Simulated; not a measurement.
**Charge state +3 of H_N in GaN (P6_3mc)**

Aim: the structure, spin and electronic states of H_N in GaN (P6_3mc) with charge +3. The model is a cell of 72 host atoms with 1 N taken out and 1 H put in.

Method: plane-wave PAW DFT, r2SCAN and HSE06; relaxation and single points of a defect supercell at fixed charge in a uniform background.

### Step 1. Starting point

The cell holds 72 atoms: 36 Ga, 35 N and 1 H. Its edges and angles: a = 9.550 Å, b = 9.550 Å, c = 10.368 Å, α = 90.0°, β = 90.0°, γ = 120.0°. It derives from GaN (space group P6_3mc). Nearest the centre at fractional (0.556, 0.444, 0.438): H35 at 0.00 Å, Ga26 at 1.95 Å, Ga58 at 1.95 Å, Ga34 at 1.95 Å, Ga33 at 1.95 Å, N28 at 3.18 Å, N32 at 3.18 Å, N60 at 3.18 Å. The cell carries charge +3.

Structure file:

```xyz
72
Lattice="9.5498 0.0000 0.0000 -4.7749 8.2704 0.0000 0.0000 0.0000 10.3677" Properties=species:S:1:pos:R:3 pbc="T T T"
Ga    1.5916    0.9189    2.5873
Ga    0.0000    1.8378    5.1792
N     1.5916    0.9189    4.5405
N     0.0000    1.8378    1.9486
Ga    1.5916    0.9189    7.7711
Ga    0.0000    1.8378   10.3630
N     1.5916    0.9189    9.7243
N     0.0000    1.8378    7.1324
Ga    0.0000    3.6757    2.5873
Ga   -1.5917    4.5947    5.1792
N     0.0000    3.6757    4.5405
N    -1.5917    4.5947    1.9486
Ga    0.0000    3.6757    7.7711
Ga   -1.5917    4.5947   10.3630
N     0.0000    3.6757    9.7243
N    -1.5917    4.5947    7.1324
Ga   -1.5917    6.4325    2.5873
Ga   -3.1833    7.3515    5.1792
N    -1.5917    6.4325    4.5405
N    -3.1833    7.3515    1.9486
Ga   -1.5917    6.4325    7.7711
Ga   -3.1833    7.3515   10.3630
N    -1.5917    6.4325    9.7243
N    -3.1833    7.3515    7.1324
Ga    4.7750    0.9189    2.5873
Ga    3.1832    1.8378    5.1792
N     4.7750    0.9189    4.5405
N     3.1832    1.8378    1.9486
Ga    4.7750    0.9189    7.7711
Ga    3.1832    1.8378   10.3630
N     4.7750    0.9189    9.7243
N     3.1832    1.8378    7.1324
Ga    3.1833    3.6757    2.5873
Ga    1.5916    4.5947    5.1792
H     3.1833    3.6757    4.5405
N     1.5916    4.5947    1.9486
Ga    3.1833    3.6757    7.7711
Ga    1.5916    4.5947   10.3630
N     3.1833    3.6757    9.7243
N     1.5916    4.5947    7.1324
Ga    1.5917    6.4325    2.5873
Ga    0.0000    7.3515    5.1792
N     1.5917    6.4325    4.5405
N     0.0000    7.3515    1.9486
Ga    1.5917    6.4325    7.7711
Ga    0.0000    7.3515   10.3630
N     1.5917    6.4325    9.7243
N     0.0000    7.3515    7.1324
Ga    7.9582    0.9189    2.5873
Ga    6.3666    1.8378    5.1792
N     7.9582    0.9189    4.5405
N     6.3666    1.8378    1.9486
Ga    7.9582    0.9189    7.7711
Ga    6.3666    1.8378   10.3630
N     7.9582    0.9189    9.7243
N     6.3666    1.8378    7.1324
Ga    6.3666    3.6757    2.5873
Ga    4.7749    4.5947    5.1792
N     6.3666    3.6757    4.5405
N     4.7749    4.5947    1.9486
Ga    6.3666    3.6757    7.7711
Ga    4.7749    4.5947   10.3630
N     6.3666    3.6757    9.7243
N     4.7749    4.5947    7.1324
Ga    4.7749    6.4325    2.5873
Ga    3.1833    7.3515    5.1792
N     4.7749    6.4325    4.5405
N     3.1833    7.3515    1.9486
Ga    4.7749    6.4325    7.7711
Ga    3.1833    7.3515   10.3630
N     4.7749    6.4325    9.7243
N     3.1833    7.3515    7.1324
```

Known beforehand: the electronic dielectric constant, (5.83, 5.83, 6.02), and the static one, (10.10, 10.10, 11.19), computed on the host (DFPT, PBEsol).

The cell's shortest repeat is 9.5 Å.

Spin is on, and the cell's moment is fixed at 1 μB.

### Step 2. Relaxation, r2SCAN

Each atom starts 0.05 Å or so off its site in a random direction: a symmetric start keeps its symmetry, and would miss off-centre moves and Jahn–Teller distortions. Forces are taken at one point at (¼, ¼, ¼). The cell holds 3 electrons fewer than the neutral one, with a uniform background that keeps it neutral on the whole. The electron count is odd, so at least one spin is unpaired; this run locks the moment at 1 μB.

Contents of qp3_M1.relax/input.yaml:

```yaml
crystal:
  lattice:
    - [3.18327261, 0.0, 0.0]
    - [-1.5916363, 2.75679494, 0.0]
    - [0.0, 0.0, 5.18383173]
  atoms:
    - { symbol: Ga, position: [0.666667, 0.333333, 0.499106] }
    - { symbol: Ga, position: [0.333333, 0.666667, 0.999106] }
    - { symbol: "N", position: [0.666667, 0.333333, 0.875894] }
    - { symbol: "N", position: [0.333333, 0.666667, 0.375894] }
  supercell: [3, 3, 2]
  defects: [{ substitution: { at: 34, symbol: H } }]
total_charge: 3
basis:
  ecutwfc: 500
  xc_grid: 2
hamiltonian:
  xc: r2scan
  pseudopotentials: { kind: paw, paw: { folder: soft_1 } }
kpoints:
  mp_grid: { grid: [1, 1, 1], shift: [0.25, 0.25, 0.25] }
magnetization:
  spin_polarized: true
  initial_magnetization: 1
  spin_locking: { lock_magnetization: hard }
scf:
  occupations: { method: fixed }
  max_iter: 60
output:
  forces: true
  charged_corrections:
    epsilon: [5.83, 5.83, 6.02]
    static_epsilon: [10.1, 10.1, 11.19]
    defect_position: [0.555556, 0.444444, 0.437947]
relax:
  f_tol: 0.02
  max_steps: 60
  random_displacement: { amplitude: 0.05, seed: 1450 }
checkpoint:
  write: "../qp3_M1.relax.run"
  compress: false
  write_wavefunctions: true
  write_every: 100000
```

Started as:

```
$ dft run input.yaml --threads 32 --pin off --max-ram 84787MiB --backend cuda --events-out ev --progress --plain --runs-dir out --max-vram 78GiB
```

Numbers of over 12 decimals in the logs are rounded to 6 here.

What it wrote:

```text
[... repeated set-up lines and file paths are left out, and long positions are rounded to six places ...]
Warning: This run holds its total moment fixed (magnetization.spin_locking.lock_magnetization: hard) and mixes its density by anderson or broyden (scf.mixing.algorithm, typed or taken by auto). [...]
Engine: dft, aarch64-unknown-linux-gnu
Pseudopotentials: kind: paw
Pseudopotential: Ga, paw, valence charge 13, recommended cutoff 500 eV (meta_gga), soft_1/Ga.paw
Pseudopotential: N, paw, valence charge 5, recommended cutoff 500 eV (meta_gga), soft_1/N.paw
Pseudopotential: H, paw, valence charge 1, recommended cutoff 500 eV (meta_gga), soft_1/H.paw
Functional definition: r2SCAN
  parameter k0 = 0.174
  parameter k1 = 0.065
  parameter a1 = 4.9479
  exchange = r2scan_x(k0 = k0, k1 = k1, a1 = a1)
  correlation = r2scan_c
[...]
Crystal: 72 atoms, lattice volume = 818.845 Å³
Basis set: ecut = 500 eV, 20899 PW (Γ), exchange–correlation on 144×144×160 points (8 copies of the dense FFT grid, shifted against one another)
Bands: 393, of which v1, the nominal top of the filled ones, is band 321 counted from 1 (320 counted from 0)
Symmetry: 1 space group operations
k-points: 1
Non-local potential: Ga, projectors of the file, l = 0: 2, l = 1: 2, l = 2: 3, l = 3: 1
Non-local potential: N, projectors of the file, l = 0: 2, l = 1: 2, l = 2: 1
Non-local potential: H, projectors of the file, l = 0: 2, l = 1: 1
PAW form: soft (Blöchl's): semilocal exchange-correlation on the pseudo side does not see the compensation charge
PAW frozen core: Ga, regenerated for the run's functional (the file was generated under x = pbe(κ = 0.804, μ = 0.219515), c = pbe(β = 0.066725))
PAW frozen core: N, regenerated for the run's functional (the file was generated under x = pbe(κ = 0.804, μ = 0.219515), c = pbe(β = 0.066725))
PAW one-centre angular grid: Ga, 590 points (default); XC on 160 Gauss nodes
PAW one-centre angular grid: N, 302 points (default); XC on 160 Gauss nodes
PAW one-centre angular grid: H, 302 points (default); XC on 160 Gauss nodes
Initial density: superposition of atomic densities (chi_scale 0.1, normalization cell, long waves kept (reshape's long-wave potential 0.24 eV rms))
Starting moments: Σ|m| = 1 μB on 72 of 72 sites
Initial wavefunctions: pseudopotential atomic-orbital guess
[...]
Functional: x = r2scan, c = r2scan; τ floored in thin density (d = 2e-4 eV/Å³)
SCF iter   1: F=—  HF=-150030.597755 eV  |Δ(HF+E_count)|=         —  Δρ=6.43e-2 (↑6.36e-2 ↓6.43e-2)  dr2=9.69e1  dr2_τ=2.36e0  dr2_m=3.94e-2  M=1.000 μB ∫|m|=1.034 μB  Hψ=2038
preconditioner: auto → Resta (q_TF=auto, 2.619 Å⁻¹)  ε∞=4.3  [insulator: Δε(μ)=0.033 eV  Ē_g=18.140 eV  n_scr=236 (ndim 8)  ℏωp=32.9 eV  f_vac=0.000  ε∞_Penn≈4.3]
spin=Collinear: Resta preconditioning applied to the charge; magnetization (m = ρ↑ − ρ↓) channel mixes plain (no charge-response kernel on spin).
SCF iter   2: F=—  HF=-150012.268937 eV  |Δ(HF+E_count)|=    1.83e1  Δρ=4.08e-2 (↑4.08e-2 ↓4.03e-2)  dr2=3.50e1  dr2_τ=1.32e-1  dr2_m=1.10e-3  M=1.000 μB ∫|m|=1.220 μB  Hψ=1483  κ⁻¹=1.0e0(r=1)
[...]
SCF iter  15: F=-150007.441773 eV  HF=-150007.441772 eV  |Δ(HF+E_count)|=   1.02e-6  Δρ=7.57e-6 (↑4.41e-6 ↓7.57e-6)  dr2=6.38e-7  dr2_τ=6.45e-9  dr2_m=6.00e-8  M=1.000 μB ∫|m|=1.248 μB  Hψ=1514
SCF 1 converged in 15 iterations: F = -150007.441773 eV  dr2 = 6.38e-7
  greatest PAW one-centre occupation: 0.994 electrons in one spin orbital (limit 2), on the Ga atom at site 33 (counted from 0), in its partial waves of l = 2
relax step   1: F+E_penalty+E_count = -150007.44177255 eV  Δ(F+E_penalty+E_count) = +0.000e0 eV  max|allowed force component| = 2.793e0 eV/Å  Δτ_max = 0.0000 Å  (15 SCF iters, dr2 threshold 1.00e-5 eV, accepted)
[...]
Starting moments: Σ|m| = 1 μB on 72 of 72 sites; this step starts from the density that it was given
[...]
SCF 2 converged in 10 iterations: F = -150009.576166 eV  dr2 = 7.32e-6
[...]
SCF 3 converged in 8 iterations: F = -150010.104034 eV  dr2 = 5.97e-6
[...]
SCF 4 converged in 9 iterations: F = -150010.148746 eV  dr2 = 5.52e-7
[...]
SCF 5 converged in 8 iterations: F = -150010.153861 eV  dr2 = 1.90e-7
[...]
SCF 6 converged in 7 iterations: F = -150010.155399 eV  dr2 = 7.99e-8
[...]
SCF 7 converged in 8 iterations: F = -150010.157905 eV  dr2 = 1.79e-7
[...]
SCF 8 converged in 10 iterations: F = -150010.159154 eV  dr2 = 2.03e-8
[...]
SCF 9 converged in 9 iterations: F = -150010.158478 eV  dr2 = 1.34e-7
[...]
SCF 10 converged in 10 iterations: F = -150010.159868 eV  dr2 = 1.09e-8
[...]
iter 1 solved again at ethr=1.80e-12 eV; its pass at ethr=3.10e-3 eV (dr2=1.16e-8 eV) is discarded
SCF iter   1: F=—  HF=-150010.159868 eV  |Δ(HF+E_count)|=         —  Δρ=6.98e-7 (↑6.98e-7 ↓6.85e-7)  dr2=1.09e-8  dr2_τ=8.31e-11  dr2_m=1.49e-10  M=1.000 μB ∫|m|=1.248 μB  Hψ=2821
[...]
SCF iter   2: F=-150010.159868 eV  HF=-150010.159868 eV  |Δ(HF+E_count)|=   4.51e-9  Δρ=5.32e-7 (↑5.20e-7 ↓5.32e-7)  dr2=6.64e-9  dr2_τ=3.11e-11  dr2_m=1.02e-11  M=1.000 μB ∫|m|=1.248 μB  Hψ=1432
SCF 11 converged in 2 iterations: F = -150010.159868 eV  dr2 = 6.64e-9
[...]
NSCF: frozen V_eff on 1 k-points
the band table was solved once a step of the walk had ended and its energy, with any forces and stress, was formed, with the checks that follow a solve (2820 applications of the Hamiltonian). They found nothing against the state; [...]
SCF converged after 2 iterations
Stability not checked: this state was not tested for a lower state beside it, because the mixer in use, unlike msr1, does not test its closes by its own steps (another_mixer; see scf.mixing.algorithm and scf.lower_state_search)
Magnetization: 1.0000 μB (321.0000 up, 320.0000 down)
Absolute magnetization: 1.2500 μB (∫|ρ↑−ρ↓|, with the PAW one-centre terms)
Spin contamination: 0.0014 ħ² per cell (⟨S²⟩ above its minimum at these occupations)
Per-site moments (μB) at R_I (Å): [(0.0014443, 0.798881), (0.000571825, 0.799609), (0.014259, 0.781408), [... 6 left out ...]
Free energy (F): -150010.159868 eV
Harris-Foulkes:  -150010.159868 eV  (|F-HF|=5.01e-9)
Internal energy: -150010.159868 eV  (E = F + TS)
E sigma→0 (E₀):  -150010.159868 eV
Fermi energy:    8.970294 (↑ 8.948882, ↓ 8.970294) eV
--- Per-component energies (eV) ---
  E_band       = -631.196029
  E_kinetic    = 8494.547369
  E_local      = -51549.950950  (includes V_loc(G=0)·N_el)
  E_nonlocal   = -1949.904334
  E_hartree    = 32636.308014
  E_xc         = -4089.928760
  E_vxc        = -4925.773936  (∫ρ·V_xc dr)
  E_paw        = -76951.897016  (= ΣΔE_a)
  E_vpaw       = -16240.717278  (= ΣTr[D̂ρ^β])
  E_aug_tail   = 0.000835  (compensation charges beyond the density's cutoff)
  E_vtau       = 267.986534  (kinetic-family band-sum trace: ∫τ·v_τ [+ j·A + Jᵃ·Aᵃ] dr)
  E_ewald      = -56574.789904
  E_core_change = -24.545120  (= ΣΔE_core)
  E_smearing   = -0.000000  (= −TS)
  E_closure    = -0.000000  (closes the sum)
  E_deformation_potential = 53.991991  (in the stress; not in F)
  Σ components = -150010.159868   (vs F -150010.159868, Δ=0.00e0)
--- Forces (eV/Å), atoms counted from 1 ---
  atom   1  Ga    -0.00185764     0.00001830    -0.00252471
  atom   2  Ga    -0.00282402     0.00272605     0.00152257
  [... 4 atoms left out ...]
  [... 66 more lines of this table ...]
  max |Σ_I F_I| component: 9.03e-3 eV/Å
--- Charged-cell corrections in eV (Makov–Payne, q = +3.000 e, ε = [10.100, 10.100, 11.190]) ---
  F (periodic)     = -150010.159868  (uncorrected; the corrections below are reported, never added to it)
  E_corr1          = +1.888893  (monopole, q²α_M/2ε̄L, of the cell on which ε is isotropic)
  F Makov-Payne    = -150008.270974  (F + E_corr1; no measured alignment; for a localised charge, not one spread in a band: unchecked)
  no potential alignment in this run, which stands beside a crystal: run the host's input off dft write-host-input, and read the two finished runs by dft place-levels (neither reads a slab, a wire or a sheet, whose cell leaves a vacuum)
--- Band table (eV) ---
  k-point 0 ↑: bands = ["-7.2724", "-7.1097", "-7.0440", "-7.0000", "-6.8784", "-6.7954", "-6.7467", "-6.7193", "-6.6773", "-6.6385", [... rest cut ...]
  k-point 0 ↓: bands = ["-7.2431", "-7.0808", "-7.0191", "-6.9696", "-6.8411", "-6.7636", "-6.7260", "-6.6989", "-6.6541", "-6.6137", [... rest cut ...]
--- Relaxed structure (10 steps of the walk, 9 accepted, 0 SCFs on fresh bases) ---
  F+E_penalty+E_count = -150010.15986755 eV   max|allowed force component| = 8.195e-3 eV/Å
  atoms:
    - { symbol: Ga, position: [0.220447, 0.110146, 0.249169] }
    - { symbol: Ga, position: [0.108861, 0.221545, 0.500928] }
    [... 4 atoms left out ...]
  [... 66 more lines of this table ...]
```

It took 14 s on 1 × NVIDIA GB200 with 32 threads of Arm Neoverse V2, shared host; peak memory 2.4 GiB.

Step by step:

| step | energy less that of the first step (eV) | largest force component (eV/Å) |
| --- | --- | --- |
| 1 | 0.0000 | 2.7934 |
| 2 | -2.1344 | 1.1295 |
| 3 | -2.6623 | 0.2439 |
| 4 | -2.7070 | 0.0875 |
| 5 | -2.7121 | 0.0871 |
| 6 | -2.7136 | 0.0584 |
| 7 | -2.7161 | 0.0286 |
| 8 | -2.7174 | 0.0428 |
| 9 | -2.7167 | 0.0486 |
| 10 | -2.7181 | 0.0082 |

Relaxation step 9 was tried and not accepted.

The atoms that moved most (Å, from the sites as typed, ahead of the random displacement, the mean shift of all atoms taken out):

| atom | dx | dy | dz | length |
| --- | --- | --- | --- | --- |
| Ga33 | -0.002 | -0.001 | -0.307 | 0.307 |
| Ga58 | 0.176 | 0.105 | 0.080 | 0.220 |
| Ga26 | -0.005 | -0.179 | 0.070 | 0.192 |
| H35 | -0.098 | 0.030 | 0.134 | 0.169 |
| Ga34 | -0.104 | 0.059 | 0.050 | 0.130 |
| Ga38 | -0.028 | 0.016 | -0.032 | 0.046 |
| Ga30 | -0.006 | -0.018 | -0.031 | 0.036 |
| Ga62 | 0.013 | 0.013 | -0.028 | 0.033 |

The largest force component ends at 0.0082 eV/Å, within the tolerance of 0.02 eV/Å. The energy fell by 2.72 eV, counted from the randomly displaced start.

Neighbours of H35 at the end:

| atom | distance (Å) |
| --- | --- |
| Ga34 | 1.939 |
| Ga26 | 2.127 |
| Ga58 | 2.193 |
| Ga33 | 2.397 |
| N40 | 3.007 |
| N11 | 3.077 |
| N32 | 3.090 |
| N43 | 3.100 |
| Ga37 | 3.110 |
| N64 | 3.119 |
| N3 | 3.158 |

(Part 1 of 2 ends here.)

[Logs are printed without paths, hosts, clocks, repeated set-up lines and the standing remarks that a program may print on its own settings, such as how far it seeks lower states.]

[Hosts, paths, dates, database ids (printed as entryN), source tags and the programs' standing remarks are cut or masked in the printed files.]

[A defect's name tells the site on which it was built; relaxed atoms can leave that site.]

[For some hosts the program warned that the k-mesh of the response run may be too coarse for force constants and the static dielectric constant; such warnings are not shown here.]
